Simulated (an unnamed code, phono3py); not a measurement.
# Heat carried by phonons in TePb (Fm-3m)

How well does the lattice of TePb conduct heat?

What experiment has found for this phase:
- thermal conductivity 2.4 W/m/K near room temperature (given in “Ultralow thermal conductivity from transverse acoustic phonon suppression in distorted crystalline \alpha-MgAgSb”, 2020, arxiv:2001.07070)
- thermal conductivity 2.4 W/m/K near room temperature (given in “Ultralow thermal conductivity from transverse acoustic phonon suppression in distorted crystalline α-MgAgSb”, 2020, pmc:7029039)

Program: the unnamed code. Level of theory: DFT LDA, scalar-relativistic, plane waves, PAW; PAW set soft_1. Results are calculated unless marked as measured.

The experiments to compare with:

For PbTe, rocksalt (melt-grown single-crystal fragment, about 42 um across, 125 K), “Correlated local dipoles in PbTe” (2017, arxiv:1709.02863) gives, by single-crystal x-ray diffraction: lattice constant a (cubic lattice constant a at 125 K) 6.4397 ± 0.0001 Å.

“Lattice Properties of PbX (X = S, Se, Te): Experimental Studies and ab initio Calculations Including Spin-Orbit Effects” (2008, arxiv:0808.3152) quotes from earlier work for PbTe, rock salt (bulk crystal, 5 K): infrared mode (TO at Gamma) 18 cm⁻¹ [soft, strongly anharmonic mode near a ferroelectric instability].

Most raw output is cut from this account.

### Step 1. Set-up

The structure is cubic, space group Fm-3m (No. 225). Conventional cell: a = 6.462 Å, b = 6.462 Å, c = 6.462 Å, α = 90.00°, β = 90.00°, γ = 90.00°. Te has 6 Pb at 3.23 Å nearest. Nearest to Pb lie 6 Te at 3.23 Å. Farther neighbours and most contacts between anions are not listed.

### Step 2. A first coarse run

Before spending time, one coarse run tells the gap and the pressure of the starting cell.

The input, input.yaml:

```yaml
crystal:
  lattice:
    - [0.0, 3.231, 3.231]
    - [3.231, 0.0, 3.231]
    - [3.231, 3.231, 0.0]
  atoms:
    - { symbol: Te, position: [0.5, 0.5, 0.5] }
    - { symbol: Pb, position: [0.0, 0.0, 0.0] }
kpoints:
  mp_grid: { grid: [6, 6, 6] }
hamiltonian:
  xc: lda
  pseudopotentials: { kind: paw, paw: { folder: soft_1 }, xc_functional: pbe }
scf:
  occupations: { method: gaussian, width: 0.1 }
  lower_state_search: "off"
output:
  forces: true
  stress: true
  eigenvalues: true
```

Launch:

```bash
$ dft run input.yaml --threads 8 --pin off --max-ram 19456MiB --backend cpu --events-out ev --progress --plain --runs-dir out
```

It took 1 s on 8 threads of Arm Neoverse V1, shared host; peak memory 0.34 GiB.

Numbers from this step:

```
pressure          : -1.695 GPa
volume per atom   : 33.73 Å³/atom
gap on the k-mesh : 0.6560 eV
```

The start is under -1.7 GPa at this level and looks like an insulator or semiconductor on this mesh.

### Step 3. Relaxation

The vibrations must be taken about the equilibrium of this functional, not about the starting cell, so the structure is relaxed.

input.yaml, the sections that differ from step 2:

```yaml
kpoints:
  mp_grid: { grid: [8, 8, 8] }
scf:
  occupations: { method: gaussian, width: 0.02 }
  lower_state_search: "off"
relax:
  adjacent_minimum: "off"
  f_tol: 0.005
  max_steps: 80
  cell: { stress_tol: 0.05 }
# crystal, hamiltonian, output: as in step 2
```

Elapsed: 2.1 s, on 8 threads; peak memory 0.39 GiB; 13 s of CPU time.

Relaxation path:

| step | energy less that of the first step (eV) | largest force component (eV/Å) | pressure (GPa) | volume (Å³) |
| --- | --- | --- | --- | --- |
| 1 | 0.0000 | 0.0000 | -1.70 | 67.46 |
| 2 | -0.0127 | 0.0000 | 0.67 | 64.09 |
| 3 | -0.0143 | 0.0000 | -0.05 | 65.01 |
| 4* | -0.0138 | 0.0000 | -0.05 | 65.01 |

Relaxation steps marked * repeat the geometry before them on a plane-wave basis chosen anew for their cell, so energy and pressure can jump there.

Forces are held to the 48 operations that the run works with; a distortion that breaks them can't arise in this run.

| conventional cell, symmetrised | before | after | change |
| --- | --- | --- | --- |
| a (Å) | 6.462 | 6.383 | -1.2 % |
| b (Å) | 6.462 | 6.383 | -1.2 % |
| c (Å) | 6.462 | 6.383 | -1.2 % |
| volume (Å³/atom) | 33.73 | 32.51 | -3.6 % |

The relaxed structure:

```cif
data_structure
_symmetry_space_group_name_H-M 'P 1'
_symmetry_Int_Tables_number 1
_cell_length_a 4.5134
_cell_length_b 4.5134
_cell_length_c 4.5134
_cell_angle_alpha 60.000
_cell_angle_beta 60.000
_cell_angle_gamma 60.000
_cell_volume 65.01
loop_
_atom_site_label
_atom_site_type_symbol
_atom_site_fract_x
_atom_site_fract_y
_atom_site_fract_z
_atom_site_occupancy
Te1 Te 0.50000 0.50000 0.50000 1
Pb2 Pb 0.00000 0.00000 0.00000 1
```

Numbers from this step:

| Quantity | Value |
| --- | --- |
| pressure | -0.04788 GPa |
| gap on the k-mesh | 0.5784 eV |
| volume per atom | 32.51 Å³/atom |

The relaxation ends with a pressure of -0.05 GPa.

### Step 4. A second relaxation

The relaxation is run once more from where the first one ended, as the script does after a large change of volume or of the gap, with mesh and occupations reviewed.

input.yaml, the sections that differ from step 3:

```yaml
crystal:
  lattice:
    - [0.0, 3.1914409291, 3.1914409291]
    - [3.1914409291, 0.0, 3.1914409291]
    - [3.1914409291, 3.1914409291, 0.0]
  atoms:
    - { symbol: Te, position: [0.5, 0.5, 0.5] }
    - { symbol: Pb, position: [0.0, 0.0, 0.0] }
kpoints:
  mp_grid: { grid: [10, 10, 10] }
output:
  forces: true
  stress: true
  eigenvalues: true
  write_density: true
  write_potential: true
  elf: true
  volumetric_format: npy
# hamiltonian, scf, relax: as in step 3
```

Elapsed: 2.3 s, on 8 threads; peak memory 0.42 GiB; 15 s of CPU time.

Little changed from the start: no atom moved by 0.005 Å and no cell edge by 0.1 %.

This step gave:

```yaml
pressure: 0.02589 GPa
gap_on_the_k_mesh: 0.5748 eV
volume_per_atom: 32.45 Å³/atom
```

ELF in the ac plane of the conventional cell at fractional y = 0.000, with atoms of Te and Pb within 0.2 Å of it. It is the smooth field of the valence electrons, not physical close to the nuclei.

Ten even steps from '_' (0.02) to '@' (0.62), each cell a mean:
```
__--**++++@@%%==..__::##@@**==**++..
==****====%%@@##====**%%@@++--++**++
****==--::**@@@@%%%%@@@@%%--::==++**
====--....--**%%@@@@%%##==....::--==
##**++::....::==++++==--......--++**
@@@@@@**::..--==++++==--::..==%%@@@@
**##@@@@++--==********++----##@@%%##
..==##@@**==****--::==**====%%@@**::
__..**@@##==**==____::**++++@@%%==__
__::##@@**==**++..__--**++++@@%%==..
==**%%@@++--++**++==****====%%@@##==
%%@@@@%%--::==++******==--::**@@@@%%
@@%%##==....::--======--....--**%%@@
++==--......--++**##**++::....::==++
++==--::..==%%@@@@@@@@@@**::..--==++
****++----##@@%%##**##@@@@++--==****
::==**====%%@@**::..==##@@**==****--
__::**++++@@%%==____..**@@##==**==__
```
Columns run along a (6.4 Å), rows up along c (6.4 Å), edges of the conventional cell, whose origin can differ from the input's. Atoms in or near the plane, at fractional coordinates: Te at (0.50, 0.00), Te at (0.00, 0.50), Pb at (0.00, 0.00), Pb at (0.50, 0.50).

Valence density in the ac plane of the conventional cell at fractional y = 0.000, with atoms of Te and Pb within 0.2 Å of it. It is the smooth field of the valence electrons, not physical close to the nuclei.

Ten steps, logarithmic in the rise over the least value, from '0' (0 e/Å³) to '9' (16 e/Å³), each cell a mean:
```
774211368974211367
653101246653111246
331000123322100123
110000011211000011
110000001110000011
221000012221000112
432100134542101234
863211357764211257
984211367875212369
974211367774211368
653111246653101246
322100123331000123
211000011110000011
110000011110000001
221000112221000012
542101234432100134
764211257863211357
875212369984211367
```
Columns run along a (6.4 Å), rows up along c (6.4 Å), edges of the conventional cell, whose origin can differ from the input's. Atoms in or near the plane, at fractional coordinates: Te at (0.50, 0.00), Te at (0.00, 0.50), Pb at (0.00, 0.00), Pb at (0.50, 0.50).

Electrostatic potential energy in the ac plane of the conventional cell at fractional y = 0.000, with atoms of Te and Pb within 0.2 Å of it. With pseudopotentials it is smooth inside the atoms' cores, unlike the true potential.

Ten even steps from '_' (-32 eV) to '@' (13 eV), each cell a mean:
```
____::##@@%%++::%%@@++::##@@%%++____
__..++%%@@@@##--::--::++%%@@@@##::__
==**%%@@@@@@@@##++==**%%@@@@@@%%##++
%%%%@@@@@@@@@@@@%%%%@@@@@@@@@@@@@@%%
@@@@@@@@@@@@@@@@@@@@@@@@@@@@@@@@@@@@
##%%@@@@@@@@@@%%####%%%%@@@@@@@@%%##
::--##@@@@@@%%++::..--##%%@@@@%%++::
**::--%%@@%%**..______--%%@@@@**::++
@@**::##@@%%==____..__..##@@%%==--@@
@@++::##@@%%++________::##@@%%++::%%
--::++%%@@@@##::____..++%%@@@@##--::
==**%%@@@@@@%%##++==**%%@@@@@@@@##++
%%@@@@@@@@@@@@@@%%%%%%@@@@@@@@@@@@%%
@@@@@@@@@@@@@@@@@@@@@@@@@@@@@@@@@@@@
##%%%%@@@@@@@@%%####%%@@@@@@@@@@%%##
..--##%%@@@@%%++::::--##@@@@@@%%++::
____--%%@@@@**::++**::--%%@@%%**..__
..__..##@@%%==--@@@@**::##@@%%==____
```
Columns run along a (6.4 Å; values clipped at the 3rd and 97th percentile), rows up along c (6.4 Å), edges of the conventional cell, whose origin can differ from the input's. Atoms in or near the plane, at fractional coordinates: Te at (0.50, 0.00), Te at (0.00, 0.50), Pb at (0.00, 0.00), Pb at (0.50, 0.50).

### Step 5. Relaxing to small residual forces and stress

The thresholds are tightened for a last relaxation ahead of the phonons, and where mesh or smearing change with them the cell follows.

input.yaml, the sections that differ from step 4:

```yaml
crystal:
  lattice:
    - [0.0, 3.1895969968, 3.1895969968]
    - [3.1895969968, 0.0, 3.1895969968]
    - [3.1895969968, 3.1895969968, 0.0]
  atoms:
    - { symbol: Te, position: [0.5, 0.5, 0.5] }
    - { symbol: Pb, position: [0.0, 0.0, 0.0] }
scf:
  occupations: { method: fixed }
  lower_state_search: "off"
output:
  forces: true
  stress: true
  eigenvalues: true
relax:
  adjacent_minimum: "off"
  f_tol: 0.001
  max_steps: 60
  cell: { stress_tol: 0.01 }
# kpoints, hamiltonian: as in step 4
```

The job ended after 2.5 s (8 threads; peak memory 0.41 GiB).

Little changed from the start: no atom moved by 0.005 Å and no cell edge by 0.1 %.

Numbers from this step:

| Item | Value |
| --- | --- |
| pressure | 1.21e-5 GPa |
| gap on the k-mesh | 0.5760 eV |
| volume per atom | 32.47 Å³/atom |

The residual pressure is 1.2e-5 GPa, small enough for phonons.

### Step 6. Third-order constants on small settings, q-mesh of the transport sums 11×11×11, supercell 2×2×2

A small supercell and a short cutoff cost little, and show how far such settings carry.

The input, input.yaml:

```yaml
crystal:
  lattice:
    - [0.0, 3.1901601456, 3.1901601456]
    - [3.1901601456, 0.0, 3.1901601456]
    - [3.1901601456, 3.1901601456, 0.0]
  atoms:
    - { symbol: Te, position: [0.5, 0.5, 0.5] }
    - { symbol: Pb, position: [0.0, 0.0, 0.0] }
kpoints:
  mp_grid: { grid: [8, 8, 8] }
hamiltonian:
  xc: lda
  pseudopotentials: { kind: paw, paw: { folder: soft_1 }, xc_functional: pbe }
scf:
  occupations: { method: fixed }
  lower_state_search: "off"
output:
  eigenvalues: true
phonons:
  method: fd
  dielectric: true
  supercell: [2, 2, 2]
  temperatures: { t_max: 1000, t_step: 50 }
  qpath:
    path:
      - [[0.0, 0.0, 0.0], [0.5, 0.0, 0.5], [0.625, 0.25, 0.625]]
      - [[0.375, 0.375, 0.75], [0.0, 0.0, 0.0], [0.5, 0.5, 0.5], [0.5, 0.25, 0.75], [0.5, 0.0, 0.5]]
    npoints: 10
  third_order: { supercell: [2, 2, 2], pair_cutoff: 3.34 }
  lattice_thermal_conductivity:
    qmesh: [11, 11, 11]
    temperatures: [100.0, 150.0, 200.0, 300.0, 400.0, 500.0, 600.0, 800.0]
    isotope_mass_variance:
      - { species: Pb, variance: 1.944e-05 }
      - { species: Te, variance: 0.0002839 }
```

It took 12 min on 8 threads; peak memory 4 GiB; 88 min of CPU time.

Numbers from this step:

```yaml
gamma_frequencies: 0, 0, 0, 42.81, 42.81, 42.81 cm⁻¹ (negative: imaginary)
lowest_frequency_on_the_path: 0 cm⁻¹
zero_point_energy: 0.02665 eV/cell
point_group: m-3m
highest_frequency: 113.4 cm⁻¹
debye_temperature_from_the_second_moment: 139 K
kappa_at_300_k_relaxation_time: 2.882 W/m/K
kappa_at_300_k_full_solution: 3.133 W/m/K
dipole_term: run
mean_free_path_at_half_of_kappa: 15.5 nm
share_of_kappa_above_the_three_lowest_branches: 0.187
third_order_blocks: 38
periodic_aliases_dropped: 0
largest_relative_sum_rule_correction: 0.07462
displaced_cells_third_order: 22
```

W/m/K. Kappa, by row:

| T (K) | RTA xx | RTA yy | RTA zz | full xx | full yy | full zz | coherence part xx | coherence part yy | coherence part zz | ending | iterations | least Ritz value |
| --- | --- | --- | --- | --- | --- | --- | --- | --- | --- | --- | --- | --- |
| 100 | 8.138 | 8.138 | 8.138 | 8.795 | 8.795 | 8.795 | 0.01467 | 0.01467 | 0.01467 | converged | 7 | 0.695 |
| 150 | 5.591 | 5.591 | 5.591 | 6.061 | 6.061 | 6.061 | 0.0178 | 0.0178 | 0.0178 | converged | 8 | 0.691 |
| 200 | 4.255 | 4.255 | 4.255 | 4.62 | 4.62 | 4.62 | 0.02017 | 0.02017 | 0.02017 | converged | 8 | 0.688 |
| 300 | 2.882 | 2.882 | 2.882 | 3.133 | 3.133 | 3.133 | 0.02422 | 0.02422 | 0.02422 | converged | 8 | 0.686 |
| 400 | 2.183 | 2.183 | 2.183 | 2.375 | 2.375 | 2.375 | 0.02789 | 0.02789 | 0.02789 | converged | 8 | 0.685 |
| 500 | 1.761 | 1.761 | 1.761 | 1.916 | 1.916 | 1.916 | 0.03134 | 0.03134 | 0.03134 | converged | 8 | 0.684 |
| 600 | 1.479 | 1.479 | 1.479 | 1.609 | 1.609 | 1.609 | 0.03457 | 0.03457 | 0.03457 | converged | 8 | 0.683 |
| 800 | 1.126 | 1.126 | 1.126 | 1.225 | 1.225 | 1.225 | 0.04042 | 0.04042 | 0.04042 | converged | 8 | 0.683 |

This rung gives 2.88 W/(m K) at 300 K by relaxation time, but with 16 atoms, 1 neighbour distance inside the cutoff and a 11×11×11 mesh it is a test, not the conductivity of the crystal.

### Step 7. A cheap rung, q-mesh of the transport sums 17×17×17, q-mesh 4×4×4

input.yaml: that of step 6 with these lines changed.

```diff
@@ -21,3 +21,3 @@
   dielectric: true
-  supercell: [2, 2, 2]
+  qmesh: [4, 4, 4]
   temperatures: { t_max: 1000, t_step: 50 }
@@ -30,3 +30,3 @@
   lattice_thermal_conductivity:
-    qmesh: [11, 11, 11]
+    qmesh: [17, 17, 17]
     temperatures: [100.0, 150.0, 200.0, 300.0, 400.0, 500.0, 600.0, 800.0]
```

Run time: 14 min. Hardware: 8 threads; peak memory 4 GiB; 1.8 h of CPU time.

Numbers from this step:

```yaml
zero_point_energy: 0.02663 eV/cell
highest_frequency: 121 cm⁻¹
debye_temperature_from_the_second_moment: 142 K
kappa_at_300_k_relaxation_time: 4.393 W/m/K
kappa_at_300_k_full_solution: 5.428 W/m/K
mean_free_path_at_half_of_kappa: 12.3 nm
share_of_kappa_above_the_three_lowest_branches: 0.188
```

W/m/K. Kappa, by row:

| T (K) | RTA xx | RTA yy | RTA zz | full xx | full yy | full zz | coherence part xx | coherence part yy | coherence part zz | ending | iterations | least Ritz value |
| --- | --- | --- | --- | --- | --- | --- | --- | --- | --- | --- | --- | --- |
| 100 | 13.04 | 13.04 | 13.04 | 15.77 | 15.77 | 15.77 | 0.02318 | 0.02318 | 0.02318 | converged | 8 | 0.583 |
| 150 | 8.686 | 8.686 | 8.686 | 10.63 | 10.63 | 10.63 | 0.03136 | 0.03136 | 0.03136 | converged | 8 | 0.573 |
| 200 | 6.537 | 6.537 | 6.537 | 8.041 | 8.041 | 8.041 | 0.03794 | 0.03794 | 0.03794 | converged | 8 | 0.568 |
| 300 | 4.393 | 4.393 | 4.393 | 5.428 | 5.428 | 5.428 | 0.04867 | 0.04867 | 0.04867 | converged | 8 | 0.563 |
| 400 | 3.321 | 3.321 | 3.321 | 4.11 | 4.11 | 4.11 | 0.05744 | 0.05744 | 0.05744 | converged | 8 | 0.56 |
| 500 | 2.679 | 2.679 | 2.679 | 3.316 | 3.316 | 3.316 | 0.06491 | 0.06491 | 0.06491 | converged | 8 | 0.558 |
| 600 | 2.252 | 2.252 | 2.252 | 2.786 | 2.786 | 2.786 | 0.0714 | 0.0714 | 0.0714 | converged | 8 | 0.557 |
| 800 | 1.719 | 1.719 | 1.719 | 2.123 | 2.123 | 2.123 | 0.08212 | 0.08212 | 0.08212 | converged | 8 | 0.556 |

This rung gives 4.39 W/(m K) at 300 K by relaxation time, but with 16 atoms, 1 neighbour distance inside the cutoff and a 17×17×17 mesh it is a test, not the conductivity of the crystal.

For the κ at 300 K (relaxation time), step 6 gave 2.88 W/m/K; this run, with q-mesh of the transport sums 17×17×17 and q-mesh 4×4×4, gives 4.39 W/m/K (+52 %).

### Step 8. The ladder

Ladder, by row:

| cells or q mesh | k mesh | pair cutoff | atoms in the supercell | q-mesh of the transport sums | κ at 300 K (relaxation time) (W/m/K) | κ at 300 K (full solution) (W/m/K) | core-minutes |
| --- | --- | --- | --- | --- | --- | --- | --- |
| 2x2x2 | 8x8x8 | 3.34 | 16 | 11×11×11 | 2.882 | 3.133 | 87.9 |
| 4x4x4 | 8x8x8 | 3.34 | 16 | 17×17×17 | 4.393 | 5.428 | 107 |

### Step 9. Summary of results

```yaml
conductivity: not obtained on sound settings
```

**Reading.** No conductivity was obtained: no run with a large enough supercell and cutoff finished.

Comparison with the measured values:

| quantity | measured | LDA |
| --- | --- | --- |
| lattice constant a (Å) | 6.4397 | 6.380 (-0.9 %) |
| infrared mode, TO at Gamma (cm⁻¹) | 18 | 43 (+137.8 %) |

Measured values from arxiv:1709.02863 (2017) and arxiv:0808.3152 (2008).

**Verdict.** The lattice constant a is off by -0.9 %: fair agreement. The infrared mode is off by +137.8 %: a clear miss. The grades are ours: good and fair within 0.7 and 1.5 % for the lattice constant a and 3 and 7 % for the infrared mode. Zero-point motion and thermal expansion (measured at up to 125 K) are not in the computed lattice constants and infrared mode.

[Logs are printed without paths, hosts, clocks, repeated set-up lines and the standing remarks that a program may print on its own settings, such as how far it seeks lower states.]

[Hosts, paths, dates, database ids (printed as entryN), source tags and the programs' standing remarks are cut or masked in the printed files.]

[A step with changed settings may run another functional than the one named; its input shows which.]
